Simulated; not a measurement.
## Tl_B in BP (F-43m), charge −2

Wanted: the geometry of Tl_B at charge −2 in BP (F-43m), and the states that it brings. We take a cell of 54 host atoms with 1 B taken out and 1 Tl put in.

Calculated with an electronic-structure code; plane-wave PAW DFT, r2SCAN; relaxation and single points of a defect supercell at fixed charge in a uniform background.

### 1. Starting point

The cell holds 54 atoms: 26 B, 27 P and 1 Tl. Its edges and angles: a = 9.623 Å, b = 9.623 Å, c = 9.623 Å, α = 60.0°, β = 60.0°, γ = 60.0°. It derives from BP (space group F-43m). Nearest the centre at fractional (0.667, 0.333, 0.667): Tl47 at 0.00 Å, P22 at 1.96 Å, P40 at 1.96 Å, P24 at 1.96 Å, P28 at 1.96 Å, B41 at 3.21 Å, B35 at 3.21 Å, B29 at 3.21 Å. The cell carries charge −2.

Screening for the image-charge correction: ε∞ = 9.31, ε0 = 9.42, computed on the host (DFPT, PBEsol, on the r2SCAN cell), and a cell off the functional's own equilibrium shifts the ionic part.

The cell's shortest repeat is 9.6 Å.

### 2. Relaxing the atoms, r2SCAN

Random displacements of about 0.05 Å break the site symmetry at the start, so that the relaxation can reach a distorted minimum if there is one. Forces are taken on a 2×2×2 shifted mesh. The cell holds 2 electrons more than the neutral one, with a uniform background that keeps it neutral on the whole.

File qm2.relax/input.yaml:

```yaml
crystal:
  lattice:
    - [0.0, 6.80455623, 6.80455623]
    - [6.80455623, 0.0, 6.80455623]
    - [6.80455623, 6.80455623, 0.0]
  atoms:
    - { symbol: B, position: [0.0, 0.0, 0.0] }
    - { symbol: P, position: [0.25, 0.25, 0.25] }
    - { symbol: B, position: [0.0, 0.0, 0.33333333] }
    - { symbol: P, position: [0.25, 0.25, 0.58333333] }
    - { symbol: B, position: [0.0, 0.0, 0.66666667] }
    - { symbol: P, position: [0.25, 0.25, 0.91666667] }
    - { symbol: B, position: [0.0, 0.33333333, 0.0] }
    - { symbol: P, position: [0.25, 0.58333333, 0.25] }
    - { symbol: B, position: [0.0, 0.33333333, 0.33333333] }
    - { symbol: P, position: [0.25, 0.58333333, 0.58333333] }
    - { symbol: B, position: [0.0, 0.33333333, 0.66666667] }
    - { symbol: P, position: [0.25, 0.58333333, 0.91666667] }
    - { symbol: B, position: [0.0, 0.66666667, 0.0] }
    - { symbol: P, position: [0.25, 0.91666667, 0.25] }
    - { symbol: B, position: [0.0, 0.66666667, 0.33333333] }
    - { symbol: P, position: [0.25, 0.91666667, 0.58333333] }
    - { symbol: B, position: [0.0, 0.66666667, 0.66666667] }
    - { symbol: P, position: [0.25, 0.91666667, 0.91666667] }
    - { symbol: B, position: [0.33333333, 0.0, 0.0] }
    - { symbol: P, position: [0.58333333, 0.25, 0.25] }
    - { symbol: B, position: [0.33333333, 0.0, 0.33333333] }
    - { symbol: P, position: [0.58333333, 0.25, 0.58333333] }
    - { symbol: B, position: [0.33333333, 0.0, 0.66666667] }
    - { symbol: P, position: [0.58333333, 0.25, 0.91666667] }
    - { symbol: B, position: [0.33333333, 0.33333333, 0.0] }
    - { symbol: P, position: [0.58333333, 0.58333333, 0.25] }
    - { symbol: B, position: [0.33333333, 0.33333333, 0.33333333] }
    - { symbol: P, position: [0.58333333, 0.58333333, 0.58333333] }
    - { symbol: B, position: [0.33333333, 0.33333333, 0.66666667] }
    - { symbol: P, position: [0.58333333, 0.58333333, 0.91666667] }
    - { symbol: B, position: [0.33333333, 0.66666667, 0.0] }
    - { symbol: P, position: [0.58333333, 0.91666667, 0.25] }
    - { symbol: B, position: [0.33333333, 0.66666667, 0.33333333] }
    - { symbol: P, position: [0.58333333, 0.91666667, 0.58333333] }
    - { symbol: B, position: [0.33333333, 0.66666667, 0.66666667] }
    - { symbol: P, position: [0.58333333, 0.91666667, 0.91666667] }
    - { symbol: B, position: [0.66666667, 0.0, 0.0] }
    - { symbol: P, position: [0.91666667, 0.25, 0.25] }
    - { symbol: B, position: [0.66666667, 0.0, 0.33333333] }
    - { symbol: P, position: [0.91666667, 0.25, 0.58333333] }
    - { symbol: B, position: [0.66666667, 0.0, 0.66666667] }
    - { symbol: P, position: [0.91666667, 0.25, 0.91666667] }
    - { symbol: B, position: [0.66666667, 0.33333333, 0.0] }
    - { symbol: P, position: [0.91666667, 0.58333333, 0.25] }
    - { symbol: B, position: [0.66666667, 0.33333333, 0.33333333] }
    - { symbol: P, position: [0.91666667, 0.58333333, 0.58333333] }
    - { symbol: Tl, position: [0.66666667, 0.33333333, 0.66666667] }
    - { symbol: P, position: [0.91666667, 0.58333333, 0.91666667] }
    - { symbol: B, position: [0.66666667, 0.66666667, 0.0] }
    - { symbol: P, position: [0.91666667, 0.91666667, 0.25] }
    - { symbol: B, position: [0.66666667, 0.66666667, 0.33333333] }
    - { symbol: P, position: [0.91666667, 0.91666667, 0.58333333] }
    - { symbol: B, position: [0.66666667, 0.66666667, 0.66666667] }
    - { symbol: P, position: [0.91666667, 0.91666667, 0.91666667] }
  host:
    repeats: [3, 3, 3]
    atoms:
      - { symbol: B, position: [0.0, 0.0, 0.0] }
      - { symbol: P, position: [0.75, 0.75, 0.75] }
total_charge: -2
basis:
  ecutwfc: 500
  xc_grid: 2
hamiltonian:
  xc: r2scan
  pseudopotentials: { kind: paw, paw: { folder: soft_1 } }
kpoints:
  mp_grid: { grid: [2, 2, 2], shift: [0.5, 0.5, 0.5] }
scf:
  occupations: { method: fixed }
  max_iter: 100
output:
  forces: true
  charged_corrections:
    epsilon: 9.31
    static_epsilon: 9.42
    defect_position: [0.666667, 0.333333, 0.666667]
relax:
  f_tol: 0.02
  max_steps: 80
  random_displacement: { amplitude: 0.05, seed: 8991 }
checkpoint:
  write: "../qm2.relax.run"
  compress: false
  write_wavefunctions: true
  write_every: 100000
```

Run with:

```sh
$ dft run input.yaml --threads 4 --pin off --max-ram 7536MiB --backend cpu --events-out ev --progress --plain --runs-dir out
```

Numbers of over 12 decimals in the logs are rounded to 6 here.

The log of the run:

```text
[... repeated set-up lines and file paths are left out, and long positions are rounded to six places ...]
Engine: dft, aarch64-unknown-linux-gnu
Pseudopotentials: kind: paw
Pseudopotential: B, paw, valence charge 3, recommended cutoff 500 eV (meta_gga), soft_1/B.paw
Pseudopotential: P, paw, valence charge 5, recommended cutoff 500 eV (meta_gga), soft_1/P.paw
Pseudopotential: Tl, paw, valence charge 13, recommended cutoff 500 eV (meta_gga), soft_1/Tl.paw
Functional definition: r2SCAN
  parameter k0 = 0.174
  parameter k1 = 0.065
  parameter a1 = 4.9479
  exchange = r2scan_x(k0 = k0, k1 = k1, a1 = a1)
  correlation = r2scan_c
Crystal: 54 atoms, lattice volume = 630.129 Å³
Basis set: ecut = 500 eV, 16049 PW (Γ), exchange–correlation on 144×144×144 points (8 copies of the dense FFT grid, shifted against one another)
Bands: 168, of which v1, the nominal top of the filled ones, is band 114 counted from 1 (113 counted from 0)
Symmetry: 1 space group operations
k-points: 4 of 8 (time reversal used)
Non-local potential: B, projectors of the file, l = 0: 2, l = 1: 2, l = 2: 1
Non-local potential: P, projectors of the file, l = 0: 2, l = 1: 2, l = 2: 1
Non-local potential: Tl, projectors of the file, l = 0: 2, l = 1: 2, l = 2: 2, l = 3: 1
PAW form: soft (Blöchl's): semilocal exchange-correlation on the pseudo side does not see the compensation charge
PAW frozen core: B, regenerated for the run's functional (the file was generated under x = pbe(κ = 0.804, μ = 0.219515), c = pbe(β = 0.066725))
PAW frozen core: P, regenerated for the run's functional (the file was generated under x = pbe(κ = 0.804, μ = 0.219515), c = pbe(β = 0.066725))
PAW frozen core: Tl, regenerated for the run's functional (the file was generated under x = pbe(κ = 0.804, μ = 0.219515), c = pbe(β = 0.066725))
PAW one-centre angular grid: B, 302 points (default); XC on 223 of its mesh's 2233 points in the sphere
PAW one-centre angular grid: P, 302 points (default); XC on 160 Gauss nodes
PAW one-centre angular grid: Tl, 590 points (default); XC on 160 Gauss nodes
Initial density: superposition of atomic densities (chi_scale 0.1, normalization cell, long waves kept (reshape's long-wave potential 0.14 eV rms))
Initial wavefunctions: pseudopotential atomic-orbital guess
Functional: x = r2scan, c = r2scan; τ floored in thin density (d = 2e-4 eV/Å³)
SCF iter   1: F=—  HF=-36024.436436 eV  |F-HF|=—  |Δ(HF+E_count)|=         —  Δρ=8.46e-2  dr2=4.86e1  dr2_τ=5.85e0  ethr=3.10e-3  ⟨swp⟩=7.0  Hψ=2639  notcnv=0  defer=195
preconditioner: auto → Resta (q_TF=auto, 2.303 Å⁻¹)  ε∞=4.4  [insulator: Δε(μ)=0.022 eV  Ē_g=12.112 eV  n_scr=136 (ndim 8)  ℏωp=22.3 eV  f_vac=0.000  ε∞_Penn≈4.4]
SCF iter   2: F=—  HF=-36015.838566 eV  |F-HF|=—  |Δ(HF+E_count)|=    8.60e0  Δρ=4.20e-2  dr2=1.05e1  dr2_τ=2.36e-1  ethr=3.10e-3  ⟨swp⟩=3.0  Hψ=1191  notcnv=0  defer=198
SCF iter   3: F=—  HF=-36014.748678 eV  |F-HF|=—  |Δ(HF+E_count)|=    1.09e0  Δρ=8.30e-3  dr2=4.56e-1  dr2_τ=1.71e-2  ethr=3.10e-3  ⟨swp⟩=3.0  Hψ=1064  notcnv=0  defer=197
SCF iter   4: F=—  HF=-36014.761616 eV  |F-HF|=—  |Δ(HF+E_count)|=   1.29e-2  Δρ=1.36e-3  dr2=1.01e-2  dr2_τ=6.14e-4  ethr=2.00e-4  ⟨swp⟩=4.0  Hψ=1000  notcnv=0  defer=208
SCF iter   5: F=—  HF=-36014.765450 eV  |F-HF|=—  |Δ(HF+E_count)|=   3.83e-3  Δρ=3.40e-4  dr2=1.09e-3  dr2_τ=5.69e-5  ethr=4.42e-6  ⟨swp⟩=3.8  Hψ=989  notcnv=0  defer=208
SCF iter   6: F=—  HF=-36014.765285 eV  |F-HF|=—  |Δ(HF+E_count)|=   1.65e-4  Δρ=6.20e-5  dr2=3.13e-5  dr2_τ=1.67e-6  ethr=4.77e-7  ⟨swp⟩=2.2  Hψ=1120  notcnv=0  defer=208
SCF iter   7: F=-36014.765287 eV  HF=-36014.765288 eV  |F-HF|=8.87e-7  |Δ(HF+E_count)|=   2.66e-6  Δρ=1.38e-5  dr2=1.64e-6  dr2_τ=1.27e-7  ethr=4.39e-9  ⟨swp⟩=7.0  Hψ=2459  notcnv=0
SCF 1 converged in 7 iterations: F = -36014.765287 eV  dr2 = 1.64e-6
  greatest PAW one-centre occupation: 0.954 electrons in one spin orbital (limit 2), on the Tl atom at site 46 (counted from 0), in its partial waves of l = 2
relax step   1: F+E_penalty+E_count = -36014.76528696 eV  Δ(F+E_penalty+E_count) = +0.000e0 eV  max|allowed force component| = 1.096e1 eV/Å  Δτ_max = 0.0000 Å  (7 SCF iters, dr2 threshold 1.00e-5 eV, accepted)
[... the SCF cycles and remarks between the steps are left out from here to the last step ...]
relax step   2: F+E_penalty+E_count = -36022.71663412 eV  Δ(F+E_penalty+E_count) = -7.951e0 eV  max|allowed force component| = 3.915e0 eV/Å  Δτ_max = 0.1984 Å  (5 SCF iters, dr2 threshold 1.00e-4 eV, accepted)
relax step   3: F+E_penalty+E_count = -36025.22025548 eV  Δ(F+E_penalty+E_count) = -2.504e0 eV  max|allowed force component| = 2.396e-1 eV/Å  Δτ_max = 0.1928 Å  (5 SCF iters, dr2 threshold 1.00e-4 eV, accepted)
relax step   4: F+E_penalty+E_count = -36025.25340310 eV  Δ(F+E_penalty+E_count) = -3.315e-2 eV  max|allowed force component| = 7.296e-2 eV/Å  Δτ_max = 0.0181 Å  (5 SCF iters, dr2 threshold 3.59e-6 eV, accepted)
relax step   5: F+E_penalty+E_count = -36025.25452782 eV  Δ(F+E_penalty+E_count) = -1.125e-3 eV  max|allowed force component| = 2.639e-2 eV/Å  Δτ_max = 0.0039 Å  (5 SCF iters, accepted)
SCF iter   1: F=—  HF=-36025.254727 eV  |F-HF|=—  |Δ(HF+E_count)|=         —  Δρ=6.93e-5  dr2=2.57e-5  dr2_τ=1.16e-4  ethr=1.46e-7  ⟨swp⟩=5.0  Hψ=1516  notcnv=0  defer=208
SCF iter   2: F=—  HF=-36025.254605 eV  |F-HF|=—  |Δ(HF+E_count)|=   1.22e-4  Δρ=4.14e-5  dr2=6.94e-6  dr2_τ=8.34e-8  ethr=1.13e-8  ⟨swp⟩=2.8  Hψ=1151  notcnv=0  defer=207
SCF iter   3: F=—  HF=-36025.254606 eV  |F-HF|=—  |Δ(HF+E_count)|=   7.72e-8  Δρ=9.17e-6  dr2=5.40e-7  dr2_τ=5.74e-8  ethr=3.04e-9  ⟨swp⟩=2.0  Hψ=898  notcnv=0  defer=207
SCF iter   4: F=-36025.254606 eV  HF=-36025.254606 eV  |F-HF|=1.71e-8  |Δ(HF+E_count)|=   1.68e-8  Δρ=2.66e-6  dr2=5.67e-8  dr2_τ=1.01e-9  ethr=4.39e-11  ⟨swp⟩=6.0  Hψ=2234  notcnv=0
SCF 6 converged in 4 iterations: F = -36025.254606 eV  dr2 = 5.67e-8
relax step   6: F+E_penalty+E_count = -36025.25460551 eV  Δ(F+E_penalty+E_count) = -7.769e-5 eV  max|allowed force component| = 1.339e-2 eV/Å  Δτ_max = 0.0023 Å  (4 SCF iters, accepted)
NSCF: frozen V_eff on 4 k-points
the band table was solved once a step of the walk had ended and its energy, with any forces and stress, was formed, with the checks that follow a solve (4102 applications of the Hamiltonian). They found nothing against the state; [...]
iter 1 solved again at ethr=2.49e-11 eV; its pass at ethr=3.10e-3 eV (dr2=5.67e-8 eV) is discarded
SCF iter   1: F=—  HF=-36025.254606 eV  |F-HF|=—  |Δ(HF+E_count)|=         —  Δρ=2.67e-6  dr2=5.67e-8  dr2_τ=1.01e-9  ethr=2.49e-11  ⟨swp⟩=1.0  Hψ=1880  notcnv=0
SCF iter   2: F=-36025.254606 eV  HF=-36025.254606 eV  |F-HF|=1.12e-9  |Δ(HF+E_count)|=   2.85e-9  Δρ=1.47e-6  dr2=1.55e-8  dr2_τ=2.27e-10  ethr=2.49e-11  ⟨swp⟩=4.0  Hψ=1703  notcnv=0
SCF 7 converged in 2 iterations: F = -36025.254606 eV  dr2 = 1.55e-8
NSCF: frozen V_eff on 4 k-points
the band table was solved once a step of the walk had ended and its energy, with any forces and stress, was formed, with the checks that follow a solve (2486 applications of the Hamiltonian). They found nothing against the state; [...]
SCF converged after 2 iterations
Free energy (F): -36025.254606 eV
Harris-Foulkes:  -36025.254606 eV  (|F-HF|=1.12e-9)
Internal energy: -36025.254606 eV  (E = F + TS)
E sigma→0 (E₀):  -36025.254606 eV
Fermi energy:    11.300865 eV
--- Per-component energies (eV) ---
  E_band       = 600.078967
  E_kinetic    = 3550.314353
  E_local      = -2636.282945  (includes V_loc(G=0)·N_el)
  E_nonlocal   = 1366.323185
  E_hartree    = 893.020608
  E_xc         = -2916.643210
  E_vxc        = -3084.976426  (∫ρ·V_xc dr)
  E_paw        = -27569.249511  (= ΣΔE_a)
  E_vpaw       = -525.119355  (= ΣTr[D̂ρ^β])
  E_aug_tail   = -0.000009  (compensation charges beyond the density's cutoff)
  E_vtau       = 143.779179  (kinetic-family band-sum trace: ∫τ·v_τ [+ j·A + Jᵃ·Aᵃ] dr)
  E_ewald      = -8710.844391
  E_core_change = -1.892685  (= ΣΔE_core)
  E_smearing   = -0.000000  (= −TS)
  E_closure    = -0.000000  (closes the sum)
  E_deformation_potential = -33.515134  (in the stress; not in F)
  Σ components = -36025.254606   (vs F -36025.254606, Δ=0.00e0)
--- Forces (eV/Å), atoms counted from 1 ---
  atom   1  B     -0.00047227    -0.00050040     0.00001110
  atom   2  P     -0.00018750    -0.00216133    -0.00059489
  [... 19 atoms left out ...]
  atom  22  P      0.00385093    -0.00065267     0.00030492
  [... 1 atom left out ...]
  atom  24  P      0.00456371     0.00144573    -0.00323625
  atom  25  B     -0.00090054     0.00082840     0.00107726
  [... 2 atoms left out ...]
  atom  28  P      0.00370376    -0.00106724     0.00097804
  atom  29  B     -0.00012472     0.00105244     0.00014351
  [... 5 atoms left out ...]
  atom  35  B     -0.00037124     0.00080368     0.00086322
  [... 4 atoms left out ...]
  atom  40  P      0.00127291     0.00017832     0.00040003
  atom  41  B     -0.00109115     0.00098580    -0.00134113
  [... 3 atoms left out ...]
  atom  45  B     -0.00052856    -0.00059151     0.00020774
  [... 1 atom left out ...]
  atom  47  Tl    -0.01337182     0.00094886     0.00178257
  [... 7 atoms left out ...]
  max |Σ_I F_I| component: 3.92e-3 eV/Å
--- Charged-cell corrections in eV (Makov–Payne, q = -2.000 e, ε = 9.420) ---
  F (periodic)     = -36025.254606  (uncorrected; the corrections below are reported, never added to it)
  E_corr1          = +1.029977  (monopole, q²α_M/2εL)
  F Makov-Payne    = -36024.224629  (F + E_corr1; no measured alignment; for a localised charge, not one spread in a band: unchecked)
  no potential alignment in this run, which stands beside a crystal: run the host's input off dft write-host-input, and read the two finished runs by dft place-levels (neither reads a slab, a wire or a sheet, whose cell leaves a vacuum)
--- Band table (eV) ---
  k-point 0: bands = ["-6.6445", "-5.6325", "-5.0690", "-5.0684", [... 160 left out ...] "16.1898", "16.2073", "16.2079", "17.0615"]
  k-point 1: bands = ["-6.3054", "-5.9554", "-5.6098", "-5.3355", [... 160 left out ...] "16.1465", "16.1875", "16.2328", "16.2469"]
  [... further k-points left out ...]
--- Relaxed structure (6 steps of the walk, 6 accepted, 0 SCFs on fresh bases) ---
  F+E_penalty+E_count = -36025.25460551 eV   max|allowed force component| = 1.339e-2 eV/Å
  atoms:
    - { symbol: B, position: [0.000598, 0.000398, -4.7944374424034055e-5] }
    - { symbol: P, position: [0.248674, 0.252270, 0.248071] }
    [... 19 atoms left out ...]
    - { symbol: P, position: [0.568026, 0.235400, 0.567357] }
    [... 1 atom left out ...]
    - { symbol: P, position: [0.568006, 0.235381, 0.962478] }
    - { symbol: B, position: [0.327823, 0.334367, 0.005159] }
    [... 2 atoms left out ...]
    - { symbol: P, position: [0.567993, 0.630551, 0.567322] }
    - { symbol: B, position: [0.328017, 0.334151, 0.666104] }
    [... 5 atoms left out ...]
    - { symbol: B, position: [0.327818, 0.673199, 0.666329] }
    [... 4 atoms left out ...]
    - { symbol: P, position: [0.962927, 0.235453, 0.567410] }
    - { symbol: B, position: [0.666763, -0.004567, 0.666106] }
    [... 3 atoms left out ...]
    - { symbol: B, position: [0.666768, 0.334151, 0.327382] }
    [... 1 atom left out ...]
    - { symbol: Tl, position: [0.666598, 0.334334, 0.666268] }
    [... 7 atoms left out ...]
```

Run time: 4.6 min. Hardware: 4 threads of Arm Neoverse N1, shared host; peak memory 3.2 GiB; 18 min of CPU time.

Relaxation path:

```
step  energy less that of the first step (eV)  largest force component (eV/Å)
   1                                   0.0000                         10.9617
   2                                  -7.9513                          3.9153
   3                                 -10.4550                          0.2396
   4                                 -10.4881                          0.0730
   5                                 -10.4892                          0.0264
   6                                 -10.4893                          0.0134
```

The atoms that moved most (Å, from the sites as typed, ahead of the random displacement, the mean shift of all atoms taken out):

```csv
atom,dx,dy,dz,length
P28,0.210,-0.210,0.211,0.364
P24,0.210,0.211,-0.210,0.364
P22,-0.210,-0.210,-0.210,0.363
P40,-0.209,0.210,0.210,0.363
B43,0.040,0.040,0.001,0.057
B53,0.040,0.001,0.040,0.057
B11,0.001,0.040,0.040,0.056
B35,0.040,-0.037,0.001,0.054
```

The largest force component ends at 0.0134 eV/Å, within the tolerance of 0.02 eV/Å. The energy fell by 10.49 eV, counted from the randomly displaced start.

Neighbours of Tl47 at the end:

```
atom  distance (Å)
 P24         2.327
 P28         2.327
 P40         2.328
 P22         2.329
 B29         3.260
 B35         3.261
 B25         3.261
 B45         3.261
 B41         3.261
 B51         3.262
 B37         3.262
 B53         3.263
 B43         3.263
  B9         3.263
  B5         3.263
 B11         3.264
```

(Continued in part 2 of 2.)

[Logs are printed without paths, hosts, clocks, repeated set-up lines and the standing remarks that a program may print on its own settings, such as how far it seeks lower states.]

[Hosts, paths, dates, database ids (printed as entryN), source tags and the programs' standing remarks are cut or masked in the printed files.]

[A defect's name tells the site on which it was built; relaxed atoms can leave that site.]

[For some hosts the program warned that the k-mesh of the response run may be too coarse for force constants and the static dielectric constant; such warnings are not shown here.]
